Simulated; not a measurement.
# Where La_i (8-fold void) puts its levels in the gap of LaOF (R-3m)

Wanted: the transition levels of a self-interstitial in LaOF (R-3m), from a cell of 36 host atoms with 1 La put in.

Method: place-levels on PBEsol runs: charge-transition levels and formation energies with image-charge correction and potential alignment at the atomic sites.

### Step 1. The structure

The cell holds 37 atoms: 13 La, 12 O and 12 F. Its edges and angles: a = 8.026 Å, b = 12.040 Å, c = 7.079 Å, α = 73.5°, β = 73.5°, γ = 60.0°. It derives from LaOF (space group R-3m). Nearest the centre at fractional (0.750, 0.500, 0.500): La37 at 0.00 Å, F35 at 2.44 Å, F12 at 2.44 Å, F11 at 2.44 Å, F24 at 2.44 Å, F30 at 2.44 Å, F29 at 2.44 Å, O28 at 2.47 Å.

The host's dielectric constants go in as inputs: (3.78, 3.78, 3.47) for the electrons alone, (15.02, 15.02, 13.46) with the ions, computed on the host (DFPT, PBEsol).

The cell's shortest repeat is 7.1 Å.

### Step 2. Charge states

Levels follow from differences of total energies between charge states, each relaxed by itself.

The atoms start from small random displacements, which break the site symmetry. Forces are taken at one point at (¼, ¼, ¼). The cell holds 1 electron fewer than the neutral one, with a uniform background that keeps it neutral on the whole.

One of the inputs; charge, spin and start change from state to state.

Contents of qp1.relax_smeared/input.yaml:

```yaml
crystal:
  lattice:
    - [-4.01323029, 6.95111876, 0.0]
    - [-12.03969086, 0.0, 0.0]
    - [-2.00661514, 1.15851979, 6.68937331]
  atoms:
    - { symbol: La, position: [0.12912111, 0.08608074, 0.22527337] }
    - { symbol: La, position: [0.37087889, 0.2472526, 0.77472663] }
    - { symbol: O, position: [0.1884472, 0.12563147, 0.86931681] }
    - { symbol: O, position: [0.3115528, 0.20770187, 0.13068319] }
    - { symbol: F, position: [0.06449263, 0.04299509, 0.6130442] }
    - { symbol: F, position: [0.43550737, 0.29033824, 0.3869558] }
    - { symbol: La, position: [0.12912111, 0.41941407, 0.22527337] }
    - { symbol: La, position: [0.37087889, 0.58058593, 0.77472663] }
    - { symbol: O, position: [0.1884472, 0.4589648, 0.86931681] }
    - { symbol: O, position: [0.3115528, 0.5410352, 0.13068319] }
    - { symbol: F, position: [0.06449263, 0.37632842, 0.6130442] }
    - { symbol: F, position: [0.43550737, 0.62367158, 0.3869558] }
    - { symbol: La, position: [0.12912111, 0.7527474, 0.22527337] }
    - { symbol: La, position: [0.37087889, 0.91391926, 0.77472663] }
    - { symbol: O, position: [0.1884472, 0.79229813, 0.86931681] }
    - { symbol: O, position: [0.3115528, 0.87436853, 0.13068319] }
    - { symbol: F, position: [0.06449263, 0.70966176, 0.6130442] }
    - { symbol: F, position: [0.43550737, 0.95700491, 0.3869558] }
    - { symbol: La, position: [0.62912111, 0.08608074, 0.22527337] }
    - { symbol: La, position: [0.87087889, 0.2472526, 0.77472663] }
    - { symbol: O, position: [0.6884472, 0.12563147, 0.86931681] }
    - { symbol: O, position: [0.8115528, 0.20770187, 0.13068319] }
    - { symbol: F, position: [0.56449263, 0.04299509, 0.6130442] }
    - { symbol: F, position: [0.93550737, 0.29033824, 0.3869558] }
    - { symbol: La, position: [0.62912111, 0.41941407, 0.22527337] }
    - { symbol: La, position: [0.87087889, 0.58058593, 0.77472663] }
    - { symbol: O, position: [0.6884472, 0.4589648, 0.86931681] }
    - { symbol: O, position: [0.8115528, 0.5410352, 0.13068319] }
    - { symbol: F, position: [0.56449263, 0.37632842, 0.6130442] }
    - { symbol: F, position: [0.93550737, 0.62367158, 0.3869558] }
    - { symbol: La, position: [0.62912111, 0.7527474, 0.22527337] }
    - { symbol: La, position: [0.87087889, 0.91391926, 0.77472663] }
    - { symbol: O, position: [0.6884472, 0.79229813, 0.86931681] }
    - { symbol: O, position: [0.8115528, 0.87436853, 0.13068319] }
    - { symbol: F, position: [0.56449263, 0.70966176, 0.6130442] }
    - { symbol: F, position: [0.93550737, 0.95700491, 0.3869558] }
    - { symbol: La, position: [0.75, 0.5, 0.5] }
  host:
    repeats: [2, 3, 1]
    atoms:
      - { symbol: La, position: [0.25824221, 0.25824221, 0.22527337] }
      - { symbol: La, position: [0.74175779, 0.74175779, 0.77472663] }
      - { symbol: O, position: [0.3768944, 0.3768944, 0.86931681] }
      - { symbol: O, position: [0.6231056, 0.6231056, 0.13068319] }
      - { symbol: F, position: [0.12898527, 0.12898527, 0.6130442] }
      - { symbol: F, position: [0.87101473, 0.87101473, 0.3869558] }
total_charge: 1
basis:
  ecutwfc: 420
  xc_grid: 2
hamiltonian:
  xc: pbesol
kpoints:
  mp_grid: { grid: [1, 1, 1], shift: [0.25, 0.25, 0.25] }
scf:
  occupations: { method: fermi_dirac, width: 0.01 }
  max_iter: 60
output:
  forces: true
  charged_corrections:
    epsilon: [3.78, 3.78, 3.47]
    static_epsilon: [15.02, 15.02, 13.46]
    defect_position: [0.75, 0.5, 0.5]
relax:
  f_tol: 0.02
  max_steps: 80
  random_displacement: { seed: 4866 }
checkpoint:
  write: "../qp1.relax_smeared.run"
  compress: false
  write_wavefunctions: true
  write_every: 100000
```

On the command line:

```sh
$ dft run input.yaml --threads 2 --pin off --max-ram 3768MiB --backend cpu --events-out ev --progress --plain --runs-dir out
```

The run of this state that the levels use, under PBEsol:

Contents of qp1.point/input.yaml:

```yaml
crystal:
  checkpoint: "../qp1.relax_smeared.run"
  host: checkpoint
total_charge: 1
basis:
  ecutwfc: 420
  xc_grid: 2
hamiltonian:
  xc: pbesol
kpoints:
  mp_grid: { grid: [1, 1, 1], shift: [0.25, 0.25, 0.25] }
scf:
  occupations: { method: fermi_dirac, width: 0.01 }
  max_iter: 60
output:
  forces: true
  eigenvalues: true
  charged_corrections:
    epsilon: [3.78, 3.78, 3.47]
    static_epsilon: [15.02, 15.02, 13.46]
    defect_position: [0.75, 0.5, 0.5]
  eigenstates: { localisation: true }
  populations: true
  band_densities: [{ bands: [v1, v1] }, { bands: [c1, c1] }]
  write_density: true
  write_potential: true
  volumetric_format: npy
checkpoint:
  read: "../qp1.relax_smeared.run"
  write: "../qp1.point.run"
  compress: false
  write_wavefunctions: false
  write_every: 100000
```

Relaxations under PBEsol at one point at (¼, ¼, ¼); times on 2 threads of Arm Neoverse V2, shared host:

```
charge  moment (μB)  occupations        outcome  steps  largest displacement against the far atoms (Å)     time
     0            1        fixed      converged      7                                            0.21  3.2 min
    +1            0        fixed  not converged      1                                               -     52 s
    +1            0  fermi-dirac      converged      5                                            0.21     96 s
    +2            1        fixed      converged      7                                            0.25  3.2 min
    +3            0        fixed      converged      6                                            0.27     54 s
```

Single points under PBEsol at one point at (¼, ¼, ¼); times on 2 threads of Arm Neoverse V2, shared host:

```
charge  moment (μB)  occupations    outcome  time
     0            1  fermi-dirac  converged  29 s
    +1            0  fermi-dirac  converged  13 s
    +2            1  fermi-dirac  converged  41 s
    +3            0  fermi-dirac  converged  12 s
```

Distances (Å) from La37 to the nearest atoms after relaxation with PBEsol:

```
charge  moment (μB)      1.      2.      3.      4.      5.      6.
     0            1  O 2.39  O 2.39  F 2.46  F 2.46  F 2.47  F 2.47
    +1            0  O 2.39  O 2.39  F 2.44  F 2.44  F 2.45  F 2.45
    +2            1  O 2.37  O 2.37  F 2.42  F 2.42  F 2.43  F 2.43
    +3            0  O 2.34  O 2.34  F 2.38  F 2.38  F 2.40  F 2.40
```

### Step 3. Levels against the band edges, PBEsol

A charged cell interacts with its images and the background, and its potential has another zero than the host's. place-levels removes the first by a point-charge model, screened by the static dielectric constant since the ions have relaxed around the charge, and the second by comparing potentials at atoms far from the defect.

The host is a run of the defect-free crystal in the same cutoffs, grids and k-points, so that basis and sampling errors cancel in part in the differences. The host is run in a cell of 6 atoms on a matching mesh. Its band edges are searched through the zone by a band path, so the gap is smaller than, or equal to, that on the mesh. Chemical potentials are energies per atom of La (dhcp), run with the same functional and cutoff.

Contents of levels.point.yaml:

```yaml
host:
  run: host.point.run
states: [q0_M1.point.run, qp1.point.run, qp2_M1.point.run, qp3.point.run]
geometry_from:
  q0_M1.point.run: q0_M1.relax.run
  qp1.point.run: qp1.relax_smeared.run
  qp2_M1.point.run: qp2_M1.relax.run
  qp3.point.run: qp3.relax.run
  host.point.run: host.relax.run
chemical_potentials:
  La:
    energy: -6161.276904
    dataset: "<sha256 of the dataset>"
```

On the command line:

```sh
$ dft place-levels levels.point.yaml -- --threads 2 --pin off --max-ram 3768MiB
```

The program printed:

```text
[... repeated set-up lines and file paths are left out, and long positions are rounded to six places ...]
(+3/+2) 2.577 eV above the valence edge, 1.637 eV under the conduction edge
(+2/+1) 3.159 eV above the valence edge, 1.055 eV under the conduction edge
(+1/0) 3.311 eV above the valence edge, 0.904 eV under the conduction edge
formation energy of charge +3: -4.897 eV with the Fermi level at the valence edge
formation energy of charge +2: -2.320 eV with the Fermi level at the valence edge
formation energy of charge +1: +0.840 eV with the Fermi level at the valence edge
formation energy of charge 0: +4.150 eV with the Fermi level at the valence edge
  edges by pbesol, gap 4.215 eV; the host is sampled to repeats of 9.07 Å
  the defect's cells are sampled to repeats of 9.07 Å, like sampling
  charge +3: -96537.8941 eV with its correction of +3.798 eV, at epsilon [15.02, 15.02, 13.46], aligned at sites: +0.7680 eV, mean over 22 atomic sites at or beyond 3.54 Å from the defect at [0.7500, 0.5000, 0.5000], with +0.099011 for the charge's moments [...]
  charge +2: -96526.8399 eV with its correction of +2.261 eV, at epsilon [15.02, 15.02, 13.46], aligned at sites: +0.7985 eV, mean over 22 atomic sites at or beyond 3.54 Å from the defect at [0.7500, 0.5000, 0.5000], with +0.082818 for the charge's moments [...]
  charge +1: -96515.2037 eV with its correction of +1.020 eV, at epsilon [15.02, 15.02, 13.46], aligned at sites: +0.8541 eV, mean over 22 atomic sites at or beyond 3.54 Å from the defect at [0.7500, 0.5000, 0.5000], with +0.085214 for the charge's moments [...]
  states[1] (qp1.point.run): levels filled in part (TS 0.025 eV): its energy is of no whole electron's
  charge 0: +0.000 eV for its dipole among its images, +0.000 omitted
  of states[3] (qp3.point.run): how wide its charge is, is not read beside other atoms or cores, and a band state would take no correction. [...]
  of states[2] (qp2_M1.point.run): how wide its charge is, is not read beside other atoms or cores, and a band state would take no correction. [...]
  of states[1] (qp1.point.run): how wide its charge is, is not read beside other atoms or cores, and a band state would take no correction. [...]
  of states[0] (q0_M1.point.run): its alignment with the host at atomic sites is doubtful: the mean over the far sites moves by -0.1297 eV from their farther parts to their nearer, more than 0.05 eV. [...]
```

Run time: 0.18 s. Hardware: 2 threads of Arm Neoverse V2, shared host.

Levels between the charges placed, in eV above the valence top:

```
        gap (eV)  (+3/+2)  (+2/+1)  (+1/0)
PBEsol      4.21     2.58     3.16    3.31
```

Corrections by state:

```
charge  moment (μB)  image terms and alignment (eV)  band filling (eV)                                  ε used  over the lowest of its charge, as the program ranks them, band filling apart (eV)
    +3          0.0                           3.798                  -  principal values (13.46, 15.02, 15.02)                                                                              0.000
    +2          1.0                           2.261                  -  principal values (13.46, 15.02, 15.02)                                                                              0.000
    +1          0.0                           1.020                  -  principal values (13.46, 15.02, 15.02)                                                                              0.000
     0          1.0                           0.000                  -                                       -                                                                              0.000
```

From the program's caveats on the states, each cut to its opening words:

- charge +3, +2 (1 μB), +1: how wide its charge is, is not read beside other atoms or cores, and a band state would take no correction
- charge +3: its alignment with the host at atomic sites is doubtful: the mean over the far sites moves by -0.1662 eV from their farther parts to their nearer, more than [...]
- charge +3: the far atoms show a dipole or second moment of the defect's charge, for which the correction takes or leaves out 0.297 eV: further moments aren't read, and [...]
- charge +3: its displacements don't fall off away from the defect: farther atoms stand 0.066 Å off the host's places
- charge +2 (1 μB): its alignment with the host at atomic sites is doubtful: the mean over the far sites moves by -0.1410 eV from their farther parts to their nearer, more than [...]
- charge +2 (1 μB): the far atoms show a dipole or second moment of the defect's charge, for which the correction takes or leaves out 0.166 eV: further moments aren't read, and [...]
- charge +2 (1 μB): its displacements don't fall off away from the defect: farther atoms stand 0.055 Å off the host's places
- charge +1: its alignment with the host at atomic sites is doubtful: the mean over the far sites moves by -0.1341 eV from their farther parts to their nearer, more than [...]
- charge +1: the far atoms show a dipole or second moment of the defect's charge, for which the correction takes or leaves out 0.085 eV: further moments aren't read, and [...]
- charge +1: its displacements don't fall off away from the defect: farther atoms stand 0.045 Å off the host's places
- charge 0 (1 μB): its alignment with the host at atomic sites is doubtful: the mean over the far sites moves by -0.1297 eV from their farther parts to their nearer, more than [...]
- charge 0 (1 μB): its displacements don't fall off away from the defect: farther atoms stand 0.029 Å off the host's places
- charge 0 (1 μB): flagged: stability check not made

Chemical potentials of the elements' reference phases, run alike. Formation energy by charge state (elemental references; gap 4.21 eV):

```
charge  at valence top (eV)  at conduction bottom (eV)  correction included (eV)
    +3                -4.90                       7.75                      3.80
    +2                -2.32                       6.11                      2.26
    +1                 0.84                       5.05                      1.02
     0                 4.15                       4.15                      0.00
```

```csv
Fermi level (eV),lowest formation energy (eV)
0.00,-4.90
0.38,-3.75
0.77,-2.60
1.15,-1.45
1.53,-0.30
1.91,0.85
2.30,2.00
2.68,3.05
3.07,3.81
3.45,4.15
3.83,4.15
4.21,4.15
```

Transition levels lie at 2.58 eV (+3/+2), 3.16 eV (+2/+1) and 3.31 eV (+1/0) above the valence top. The formation energy turns negative for some Fermi levels (elemental references), which would push the Fermi level away from there.

### Step 4. Another choice

The levels are placed again with one choice changed, to see how much they rest on it.

levels.try0.yaml is levels.point.yaml with these lines changed:

```diff
+epsilon: 4.89
+static_epsilon: 19.26
```

On the command line:

```sh
$ dft place-levels levels.try0.yaml -- --threads 2 --pin off --max-ram 3768MiB
```

The program printed:

```text
(+3/+2) 2.684 eV above the valence edge, 1.530 eV under the conduction edge
(+2/+1) 3.219 eV above the valence edge, 0.995 eV under the conduction edge
(+1/0) 3.320 eV above the valence edge, 0.895 eV under the conduction edge
formation energy of charge +3: -5.073 eV with the Fermi level at the valence edge
formation energy of charge +2: -2.389 eV with the Fermi level at the valence edge
formation energy of charge +1: +0.830 eV with the Fermi level at the valence edge
formation energy of charge 0: +4.150 eV with the Fermi level at the valence edge
  edges by pbesol, gap 4.215 eV; the host is sampled to repeats of 9.07 Å
[... the lines on each state left out ...]
```

The job ended after 0.18 s (2 threads of Arm Neoverse V2, shared host).

The change: single dielectric constants in place of the tensors, a third over their means.

Levels in eV above the valence top; the changed ones are not the defect's:

```
           gap (eV)  (+3/+2)  (+2/+1)  (+1/0)
  changed      4.21     2.68     3.22    3.32
as set up      4.21     2.58     3.16    3.31
```

The largest shift is 0.11 eV.

### Step 5. What came out

```yaml
gap_of_the_host: 4.21 eV (PBEsol)
level_plus_3_plus_2: 2.58 eV above the valence top
level_plus_2_plus_1: 3.16 eV above the valence top
level_plus_1_over_0: 3.31 eV above the valence top
lowest_of_the_charges_placed_just_above_the_valence_top_0p02_ev: +3
lowest_of_the_charges_placed_just_below_the_conduction_bottom_0p02_ev: 0
lowest_formation_energy_at_mid_gap_of_the_charges_run_elemental_references: 1.43 eV
```

What this shows: Of the charges placed (0, +1, +2 and +3), the lowest changes at 2.58 eV (+3/+2), 3.16 eV (+2/+1) and 3.31 eV (+1/0) above the valence top, in a gap of 4.21 eV. (+2/+1) and (+1/0) lie nearer to a band edge than the share of the finite-size correction in them (1.24 and 1.02 eV), and that correction holds for a localised charge alone. Charges above +3 and below 0 were not placed, so these runs say nothing of levels that involve them. States placed: +3 at 0 μB; +2 at 1 μB; +1 at 0 μB; 0 at 1 μB. Other spin states or structures, where not listed, weren't placed. Corrections reach 3.8 eV, so the cell is small for these charges and their levels are rough. Charge +1 ran without spin polarisation alone, with filled and empty levels under 1 eV apart; a triplet, if lower, would move its levels. The program doubts the alignment of potentials for at least one state, a sign that the cell is small. What this leaves open: one k-point off the zone centre stands for the whole zone; the images are only 7.1 Å apart; PBEsol makes the gap too small and tends to spread out bound carriers; where a gas molecule sets a chemical potential or the host's formation energy, its binding is uncorrected; spin–orbit coupling, which can matter with heavy atoms, is left out.

[Logs are printed without paths, hosts, clocks, repeated set-up lines and the standing remarks that a program may print on its own settings, such as how far it seeks lower states.]

[Hosts, paths, dates, database ids (printed as entryN), source tags and the programs' standing remarks are cut or masked in the printed files.]

[Where a table of states has a column of steps, it counts the stored structures, which are thinned; the runs took as many ionic steps or more.]

[A defect's name tells the site on which it was built; relaxed atoms can leave that site.]

[For some hosts the program warned that the k-mesh of the response run may be too coarse for force constants and the static dielectric constant; such warnings are not shown here.]
